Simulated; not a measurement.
# Tc of Lu (P6_3/mmc) from its phonons, part 2 of 2

Each step names its level of theory.

So far, log mean phonon energy ħω_log (meV): step 2 (resistivity: the database cell, unrelaxed) 8.53.

**3. Electron–phonon run: PseudoDojo files**

Another set of potentials is tried, at its own relaxed cell, which can differ from that of the runs before.

This step: DFT PBE, scalar-relativistic, plane waves, PseudoDojo norm-conserving pseudopotentials.

Input file input.yaml:

```yaml
crystal:
  lattice:
    - [3.5035001918, 0.0, 0.0]
    - [-1.7517500959, 3.0341201683, 0.0]
    - [0.0, 0.0, 5.4619642766]
  atoms:
    - { symbol: Lu, position: [0.3333333333, 0.6666666667, 0.25] }
    - { symbol: Lu, position: [0.6666666667, 0.3333333333, 0.75] }
kpoints:
  mp_grid: { grid: [9, 9, 4] }
hamiltonian:
  xc: pbe
  pseudopotentials: { kind: nc, accuracy: standard }
scf:
  occupations: { method: methfessel_paxton, width: 0.2 }
output:
  eigenvalues: true
phonons:
  method: dfpt
  qmesh: [3, 3, 2]
  temperatures: { t_max: 1000, t_step: 50 }
  qpath:
    path:
      - [[0.0, 0.0, 0.0], [0.5, 0.0, 0.0], [0.33333333, 0.33333333, 0.0], [0.0, 0.0, 0.0], [0.0, 0.0, 0.5], [0.5, 0.0, 0.5], [0.33333333, 0.33333333, 0.5], [0.0, 0.0, 0.5]]
      - [[0.5, 0.0, 0.5], [0.5, 0.0, 0.0]]
      - [[0.33333333, 0.33333333, 0.5], [0.33333333, 0.33333333, 0.0]]
    npoints: 10
  electrical_resistivity:
    mesh: [12, 12, 8]
    temperatures: [20.0, 50.0, 80.0, 100.0, 150.0, 200.0, 273.0, 300.0, 400.0, 500.0, 600.0, 800.0]
  superconductivity: { mesh: [12, 12, 8], eliashberg_equations: false }
```

On the command line:

```console
dft run input.yaml --threads 4 --pin off --max-ram 10240MiB --backend cpu --events-out ev --progress --plain --runs-dir out
```

Numbers of over 12 decimals in the logs are rounded to 6 here.

The program printed:

```text
[...]
Crystal: 2 atoms, lattice volume = 58.061 Å³
Basis set: ecut = 1360.569312 eV, 6669 PW (Γ), exchange–correlation on 90×90×144 points (8 copies of the dense FFT grid, shifted against one another)
Bands: 30, of which v1, the nominal top of the filled ones, is band 25 counted from 1 (24 counted from 0)
Symmetry: 24 space group operations
k-points: 36 of 324
[...]
SCF iter   1: F=—  HF=-13414.663413 eV  |F-HF|=—  |Δ(HF+E_count)|=         —  Δρ=2.47e-2  dr2=4.20e-1  ethr=3.10e-3  ⟨swp⟩=4.8  Hψ=3559  notcnv=0
[...]
SCF iter  10: F=-13414.546528 eV  HF=-13414.546528 eV  |F-HF|=7.28e-12  |Δ(HF+E_count)|=  7.28e-12  S|Δr|=    0.00e0  Δρ=6.09e-8  dr2=8.47e-13  ethr=1.00e-12  ⟨swp⟩=8.6  Hψ=6522  notcnv=0
SCF 1 converged in 10 iterations: F = -13414.546528 eV  dr2 = 8.47e-13
NSCF: frozen V_eff on 36 k-points
WARN: eigensolver did not converge in 10 slots of this pass, the one above among them; of largest residual over every band (k=24): 1 band(s) unlocked (lowest unlocked band 29, counted from 0; max residual 4.70e-2 eV among the unlocked bands, 4.70e-2 eV over every band); of lowest unlocked band (k=9): band 29
[...]
SCF iter   1: F=—  HF=-13414.663413 eV  |F-HF|=—  |Δ(HF+E_count)|=         —  Δρ=2.47e-2  dr2=4.20e-1  ethr=3.10e-3  ⟨swp⟩=4.8  Hψ=3559  notcnv=0
[...]
SCF iter  10: F=-13414.546528 eV  HF=-13414.546528 eV  |F-HF|=3.64e-12  |Δ(HF+E_count)|=  7.28e-12  S|Δr|=    0.00e0  Δρ=6.08e-8  dr2=8.52e-13  ethr=1.00e-12  ⟨swp⟩=3.1  Hψ=2813  notcnv=0
SCF 2 converged in 10 iterations: F = -13414.546528 eV  dr2 = 8.52e-13
[...]
SCF converged after 10 iterations
[...]
Free energy (F): -13414.546528 eV
[...]
Internal energy: -13414.551709 eV  (E = F + TS)
E sigma→0 (E₀):  -13414.547823 eV
Entropy (-TS):   0.005181 eV (2.590 meV/atom)
Fermi energy:    14.729982 eV
[...]
--- Band table (eV; the first three rows and the last of 36) ---
  k-point 0: bands = [... 21 lower, 9.9830, 9.9873, 12.3302, 15.4045, 16.9102, 16.9102, 17.3612, 17.6554, ... 1 higher]
  k-point 1: bands = [... 21 lower, 9.9836, 9.9867, 11.7493, 15.3787, 16.7327, 16.7327, 16.8960, 17.2909, ... 1 higher]
  k-point 2: bands = [... 21 lower, 9.9851, 10.3598, 10.3598, 15.9557, 15.9557, 16.8120, 16.8120, 16.8120, ... 1 higher]
  k-point 35: bands = [... 21 lower, 9.9642, 14.1339, 14.1339, 14.2572, 14.2572, 15.0858, 15.0858, 18.1251, ... 1 higher]
[...]
ASR residual: 1.145e-4 → 0.000e0 eV/Å²; symmetrization residual: 3.290e-14 eV/Å²
  ASR residual per site (eV/Å²): 1.15e-4 1.15e-4
  Γ frequencies (cm⁻¹): 0.00 0.00 0.00 75.41 75.41 122.81
--- Phonons (arbitrary-q DFPT): 6 irreducible q on the 3×3×2 mesh ---
[...]
interpolated dispersion: 93 rows × 6 modes
[...]
--- Electrical resistivity: potentials and phonons of a 3×3×2 supercell ---
[...]
at the Fermi level of each mesh (of a tensor a third of its trace):
[...]
12×12×8                     1.6663              4.0786    0.5330    0.6012           8.846
          6×6×4                     1.5436              3.4423    0.4949    0.5900           8.953
  resistivity on the deck's mesh, µΩ·cm:
[...]
20.00     3.4183e-1              no     4.2070e-1     4.2070e-1     1.8410e-1       5.6686e-1         3.7134e-1
     50.00      5.1619e0              no      6.3384e0      6.3384e0      2.8088e0        5.7595e0          4.8691e0
     80.00      1.0963e1              no      1.3491e1      1.3491e1      5.9060e0        1.1555e1          1.0170e1
    100.00      1.4604e1              no      1.7976e1      1.7976e1      7.8603e0        1.5268e1          1.3517e1
    150.00      2.3271e1              no      2.8627e1      2.8627e1      1.2559e1        2.4231e1          2.1503e1
    200.00      3.1674e1              no      3.8922e1      3.8922e1      1.7178e1        3.3000e1          2.9262e1
    273.00      4.3857e1              no      5.3807e1      5.3807e1      2.3957e1        4.5813e1          4.0527e1
    300.00      4.8380e1              no      5.9324e1      5.9324e1      2.6492e1        5.0599e1          4.4711e1
    400.00      6.5294e1              no      7.9915e1      7.9915e1      3.6053e1        6.8630e1          6.0362e1
    500.00      8.2444e1              no      1.0072e2      1.0072e2      4.5883e1        8.7099e1          7.6205e1
    600.00      9.9746e1              no      1.2164e2      1.2164e2      5.5958e1        1.0589e2          9.2153e1
    800.00      1.3447e2              no      1.6334e2      1.6334e2      7.6722e1        1.4404e2          1.2399e2
[...]
vibrations of 18 cells: unjudged by the run; compare a larger repeat
[...]
--- Superconductivity: potentials and phonons of a 3×3×2 supercell ---
[...]
mesh         λ    ħω_log (meV)  μ* declared at (meV)
        12×12×8    0.5330           8.846                9.514
          6×6×4    0.4949           8.953                9.607
  λ by the species' shares of the modes' patterns: Lu 0.5330
[...]
0.08      2.037         2.087             -             -             -             -              -
      0.10      1.588         1.624             -             -             -             -              -
      0.12      1.195         1.220             -             -             -             -              -
      0.13      1.021         1.041             -             -             -             -              -
      0.14      0.861         0.878             -             -             -             -              -
      0.16      0.588         0.598             -             -             -             -              -
      0.20      0.218         0.221             -             -             -             -              -
[...]
vibrations of 18 cells: unjudged by the run; compare a larger repeat
[...]
```

Elapsed: 21 min, on 4 threads of Arm Neoverse V2, shared host; peak memory 5 GiB; 84 min of CPU time.

Numbers from this step:

```yaml
volume_per_atom: 29.03 Å³
zero_point_energy: 0.03086 eV/cell
highest_frequency_solved_or_plainly_interpolated: 122.8 cm⁻¹
debye_temperature_second_moment: 159 K
resistivity_at_300_k: 48.38 μΩ cm, mean of the axes
coupling_constant_lambda: 0.533
density_of_states_at_the_fermi_level: 1.666 states/eV a spin and cell
log_mean_phonon_energy_omega_log: 8.846 meV
transport_coupling_constant_lambda_tr: 0.599, 0.599, 0.6056 (xx, yy, zz)
drude_plasma_energy: 3.405, 3.405, 5.169 eV (xx, yy, zz)
resistivity_times_mean_free_path: 14.73, 14.73, 6.142 × 10⁻¹⁶ Ω m² (xx, yy, zz)
second_moment_phonon_energy_omega: 9.514 meV
coupling_lambda_by_branch: 0.135, 0.109, 0.0809, 0.0809, 0.0757, 0.0517 (branches by rank of frequency)
```

Transition temperatures:

| μ* | McMillan Tc (K) | Allen–Dynes Tc (K) |
| --- | --- | --- |
| 0.08 | 2.04 | 2.09 |
| 0.1 | 1.59 | 1.62 |
| 0.12 | 1.2 | 1.22 |
| 0.13 | 1.02 | 1.04 |
| 0.14 | 0.861 | 0.878 |
| 0.16 | 0.588 | 0.598 |
| 0.2 | 0.218 | 0.221 |

**4. Electron–phonon run: finite displacements**

Finite displacements in a supercell are the other road to force constants and couplings; here with the base functional.

This step: DFT PBE, scalar-relativistic, plane waves, PAW.

Changes to input.yaml since step 3:

```diff
@@ -2,5 +2,5 @@
   lattice:
-    - [3.5035001918, 0.0, 0.0]
-    - [-1.7517500959, 3.0341201683, 0.0]
-    - [0.0, 0.0, 5.4619642766]
+    - [3.5047618326, 0.0, 0.0]
+    - [-1.7523809163, 3.0352127812, 0.0]
+    - [0.0, 0.0, 5.4630268267]
   atoms:
@@ -12,3 +12,2 @@
   xc: pbe
-  pseudopotentials: { kind: nc, accuracy: standard }
 scf:
@@ -18,4 +17,4 @@
 phonons:
-  method: dfpt
-  qmesh: [3, 3, 2]
+  method: fd
+  supercell: [3, 3, 2]
   temperatures: { t_max: 1000, t_step: 50 }
```

The program printed:

```text
[...]
Crystal: 36 atoms, lattice volume = 1046.053 Å³
Basis set: ecut = 420 eV, 20503 PW (Γ), exchange–correlation on 144×144×150 points (8 copies of the dense FFT grid, shifted against one another)
Bands: 558, of which v1, the nominal top of the filled ones, is band 450 counted from 1 (449 counted from 0)
Symmetry: 432 space group operations
k-points: 6 of 18
[...]
SCF iter   1: F=—  HF=-530367.540783 eV  |F-HF|=—  |Δ(HF+E_count)|=         —  Δρ=4.55e-8  dr2=8.18e-12  ethr=1.00e-12  ⟨swp⟩=3.0  Hψ=8366  notcnv=0
[...]
SCF iter   2: F=-530367.540783 eV  HF=-530367.540783 eV  |F-HF|=2.33e-10  |Δ(HF+E_count)|=  2.33e-10  S|Δr|=    0.00e0  Δρ=2.77e-8  dr2=3.70e-12  ethr=1.00e-12  ⟨swp⟩=4.0  Hψ=9713  notcnv=0
SCF 1 converged in 2 iterations: F = -530367.540783 eV  dr2 = 3.70e-12
[...]
Symmetry: 2 space group operations
k-points: 8 of 18 (time reversal used)
iter 1 solved again at ethr=8.70e-9 eV; its pass at ethr=3.10e-3 eV (dr2=7.83e-5 eV) is discarded
[...]
SCF iter  14: F=-530367.540768 eV  HF=-530367.540768 eV  |F-HF|=0.00e0  |Δ(HF+E_count)|=  1.16e-10  S|Δr|=    0.00e0  Δρ=1.44e-8  dr2=2.56e-12  ethr=1.00e-12  ⟨swp⟩=6.1  Hψ=26577  notcnv=0
SCF 2 converged in 14 iterations: F = -530367.540768 eV  dr2 = 2.56e-12
[...]
SCF iter   5: F=-530367.540768 eV  HF=-530367.540768 eV  |F-HF|=1.16e-10  |Δ(HF+E_count)|=    0.00e0  S|Δr|=    0.00e0  Δρ=2.39e-8  dr2=4.22e-12  ethr=1.00e-12  ⟨swp⟩=8.5  Hψ=31326  notcnv=0
SCF 3 converged in 5 iterations: F = -530367.540768 eV  dr2 = 4.22e-12
[...]
Crystal: 2 atoms, lattice volume = 58.114 Å³
Basis set: ecut = 420 eV, 1105 PW (Γ), exchange–correlation on 48×48×80 points (8 copies of the dense FFT grid, shifted against one another)
Bands: 31, of which v1, the nominal top of the filled ones, is band 25 counted from 1 (24 counted from 0)
Symmetry: 24 space group operations
k-points: 36 of 324
[...]
SCF iter   1: F=—  HF=-29464.871122 eV  |F-HF|=—  |Δ(HF+E_count)|=         —  Δρ=2.10e-3  dr2=1.84e-3  ethr=1.77e-3  ⟨swp⟩=5.2  Hψ=4674  notcnv=0
[...]
SCF iter  10: F=-29464.863377 eV  HF=-29464.863377 eV  |F-HF|=2.18e-11  |Δ(HF+E_count)|=  9.46e-11  S|Δr|=    0.00e0  Δρ=1.27e-7  dr2=6.84e-12  ethr=1.00e-12  ⟨swp⟩=4.0  Hψ=3682  notcnv=0
SCF 4 converged in 10 iterations: F = -29464.863377 eV  dr2 = 6.84e-12
[...]
SCF converged after 2 iterations
[...]
Free energy (F): -530367.540783 eV
[...]
Internal energy: -530367.634643 eV  (E = F + TS)
E sigma→0 (E₀):  -530367.564248 eV
Entropy (-TS):   0.093860 eV (2.607 meV/atom)
Fermi energy:    13.759351 eV
[...]
--- Band table (eV; the first three rows and the last of 6) ---
  k-point 0: bands = [... 446 lower, 13.8172, 13.8172, 13.8172, 13.8172, 13.8172, 13.8172, 13.9909, 13.9909, ... 104 higher]
  k-point 1: bands = [... 446 lower, 13.4290, 13.4290, 13.4290, 13.4290, 13.4290, 13.4290, 13.9978, 13.9978, ... 104 higher]
  k-point 2: bands = [... 446 lower, 13.8628, 13.8967, 13.8967, 13.8967, 13.8967, 13.9202, 13.9202, 13.9202, ... 104 higher]
  k-point 5: bands = [... 446 lower, 13.5827, 13.5827, 13.5827, 13.5827, 13.6057, 13.6057, 13.6057, 13.6057, ... 104 higher]
--- Phonons: 2 displaced members + reference (amplitude 0.0025 Å, Σ member SCF iterations 19) ---
  symmetry images taken by strict's conditions (phonons.symmetry_images: auto; settled by the scattering of the electrons by the phonons, which is asked for)
  ASR residual: 3.032e-5 → 0.000e0 eV/Å²; symmetrization residual: 1.740e-5 eV/Å²
  largest component of a force at the reference: 1.2e-17 eV/Å
  ASR residual per site (eV/Å²): 3.03e-5 3.03e-5
  Γ frequencies (cm⁻¹): 0.00 0.00 0.00 75.37 75.37 122.83
[...]
--- Electrical resistivity: potentials and phonons of a 3×3×2 supercell ---
[...]
at the Fermi level of each mesh (of a tensor a third of its trace):
[...]
12×12×8                     1.6659              4.0799    0.5342    0.6027           8.848
          6×6×4                     1.5431              3.4424    0.4951    0.5900           8.954
  resistivity on the deck's mesh, µΩ·cm:
[...]
20.00     3.4237e-1              no     4.2146e-1     4.2146e-1     1.8419e-1       5.6806e-1         3.7172e-1
     50.00      5.1708e0              no      6.3485e0      6.3485e0      2.8155e0        5.7684e0          4.8767e0
     80.00      1.0979e1              no      1.3508e1      1.3508e1      5.9200e0        1.1571e1          1.0185e1
    100.00      1.4625e1              no      1.7997e1      1.7997e1      7.8789e0        1.5289e1          1.3536e1
    150.00      2.3303e1              no      2.8660e1      2.8660e1      1.2589e1        2.4263e1          2.1534e1
    200.00      3.1718e1              no      3.8967e1      3.8967e1      1.7219e1        3.3044e1          2.9304e1
    273.00      4.3917e1              no      5.3869e1      5.3869e1      2.4014e1        4.5872e1          4.0584e1
    300.00      4.8447e1              no      5.9392e1      5.9392e1      2.6555e1        5.0664e1          4.4775e1
    400.00      6.5385e1              no      8.0009e1      8.0009e1      3.6138e1        6.8718e1          6.0449e1
    500.00      8.2563e1              no      1.0085e2      1.0085e2      4.5991e1        8.7215e1          7.6319e1
    600.00      9.9895e1              no      1.2180e2      1.2180e2      5.6090e1        1.0604e2          9.2296e1
    800.00      1.3468e2              no      1.6357e2      1.6357e2      7.6906e1        1.4426e2          1.2420e2
[...]
vibrations of 18 cells: unjudged by the run; compare a larger repeat
[...]
--- Superconductivity: potentials and phonons of a 3×3×2 supercell ---
[...]
mesh         λ    ħω_log (meV)  μ* declared at (meV)
        12×12×8    0.5342           8.848                9.516
          6×6×4    0.4951           8.954                9.608
  λ by the species' shares of the modes' patterns: Lu 0.5342
[...]
0.08      2.052         2.103             -             -             -             -              -
      0.10      1.602         1.638             -             -             -             -              -
      0.12      1.207         1.232             -             -             -             -              -
      0.13      1.032         1.052             -             -             -             -              -
      0.14      0.871         0.888             -             -             -             -              -
      0.16      0.596         0.606             -             -             -             -              -
      0.20      0.222         0.226             -             -             -             -              -
[...]
vibrations of 18 cells: unjudged by the run; compare a larger repeat
[...]
```

Run time: 14 min. Hardware: 4 threads; peak memory 7.1 GiB.

This step gave:

- volume per atom: 29.06 Å³
- zero point energy: 0.03084 eV/cell
- resistivity at 300 K: 48.45 μΩ cm, mean of the axes
- coupling constant λ: 0.5342
- log mean phonon energy ħω_log: 8.848 meV
- transport coupling constant λ_tr: 0.6005, 0.6005, 0.607 (xx, yy, zz)
- Drude plasma energy: 3.407, 3.407, 5.169 eV (xx, yy, zz)
- resistivity times mean free path: 14.73, 14.73, 6.146 × 10⁻¹⁶ Ω m² (xx, yy, zz)
- second-moment phonon energy ħω₂: 9.516 meV
- coupling λ by branch: 0.135, 0.109, 0.0817, 0.081, 0.0758, 0.0518 (branches by rank of frequency)

Transition temperatures:

| μ* | McMillan Tc (K) | Allen–Dynes Tc (K) |
| --- | --- | --- |
| 0.08 | 2.05 | 2.1 |
| 0.1 | 1.6 | 1.64 |
| 0.12 | 1.21 | 1.23 |
| 0.13 | 1.03 | 1.05 |
| 0.14 | 0.871 | 0.888 |
| 0.16 | 0.596 | 0.606 |
| 0.2 | 0.222 | 0.226 |

The Eliashberg function α²F has structure finer than the step of the table below, so its rows give means over 0.5 meV, whole bins alone (the curve runs from 0.059 to 15.1 meV). Peaks (meV: height): α²F 7.03: 0.515, 10.82: 0.367, 12.47: 0.673; α²F tr 7.03: 0.654, 10.82: 0.419, 12.47: 0.882.

Table of Eliashberg function α²F by phonon energy; means over each step:

| phonon energy (meV) | α²F | α²F tr |
| --- | --- | --- |
| 1.0 | 6.2e-5 | 9.0e-7 |
| 1.5 | 3.4e-4 | 9.3e-5 |
| 2.0 | 0.00131 | 3.5e-4 |
| 2.5 | 0.00307 | 9.6e-4 |
| 3.0 | 0.00553 | 0.00212 |
| 3.5 | 0.00914 | 0.00415 |
| 4.0 | 0.0137 | 0.00733 |
| 4.5 | 0.0200 | 0.0119 |
| 5.0 | 0.0285 | 0.0188 |
| 5.5 | 0.0428 | 0.0315 |
| 6.0 | 0.0665 | 0.0555 |
| 6.5 | 0.137 | 0.141 |
| 7.0 | 0.455 | 0.570 |
| 7.5 | 0.422 | 0.520 |
| 8.0 | 0.319 | 0.386 |
| 8.5 | 0.285 | 0.306 |
| 9.0 | 0.250 | 0.236 |
| 9.5 | 0.294 | 0.311 |
| 10.0 | 0.318 | 0.362 |
| 10.5 | 0.327 | 0.382 |
| 11.0 | 0.322 | 0.364 |
| 11.5 | 0.280 | 0.322 |
| 12.0 | 0.281 | 0.328 |
| 12.5 | 0.515 | 0.664 |
| 13.0 | 0.306 | 0.390 |
| 13.5 | 0.137 | 0.161 |
| 14.0 | 0.0498 | 0.0475 |
| 14.5 | 0.0256 | 0.0207 |

**5. Summary of results**

```
meshes                        : supercell 3×3×2, k 9×9×4, scattering 12×12×8
coupling constant λ           : 0.534
log mean phonon energy ħω_log : 8.85 meV
Allen–Dynes Tc at μ* = 0.1    : 1.64 K
Allen–Dynes Tc at μ* = 0.13   : 1.05 K
```

In the last run (PBE, finite displacements, supercell 3×3×2, k 9×9×4, scattering 12×12×8), with λ = 0.53 and ħω_log = 8.85 meV, Tc at μ* = 0.13 is 1.0 K by McMillan's formula and 1.1 K by Allen and Dynes's. Raising μ* from 0.10 to 0.16 lowers the Allen–Dynes value from 1.6 to 0.61 K. By the run's own test λ is not converged in the fine mesh: it moves by 7 % between the two finest. The run's transport test calls it not converged in the mesh; ρ(300 K) moves by 37 % in the component that moves most. These meshes are coarse. Over the runs, λ takes the values 0.555, 0.533 and 0.534, in the order shown. μ* is a typed number, phonons are harmonic, and spin fluctuations are left out; at μ* = 0.13 McMillan's formula turns 1 % in λ into about 4.5 % in Tc.

[Logs are printed without paths, hosts, clocks, repeated set-up lines and the standing remarks that a program may print on its own settings, such as how far it seeks lower states.]

[Hosts, paths, dates, database ids (printed as entryN), source tags and the programs' standing remarks are cut or masked in the printed files.]
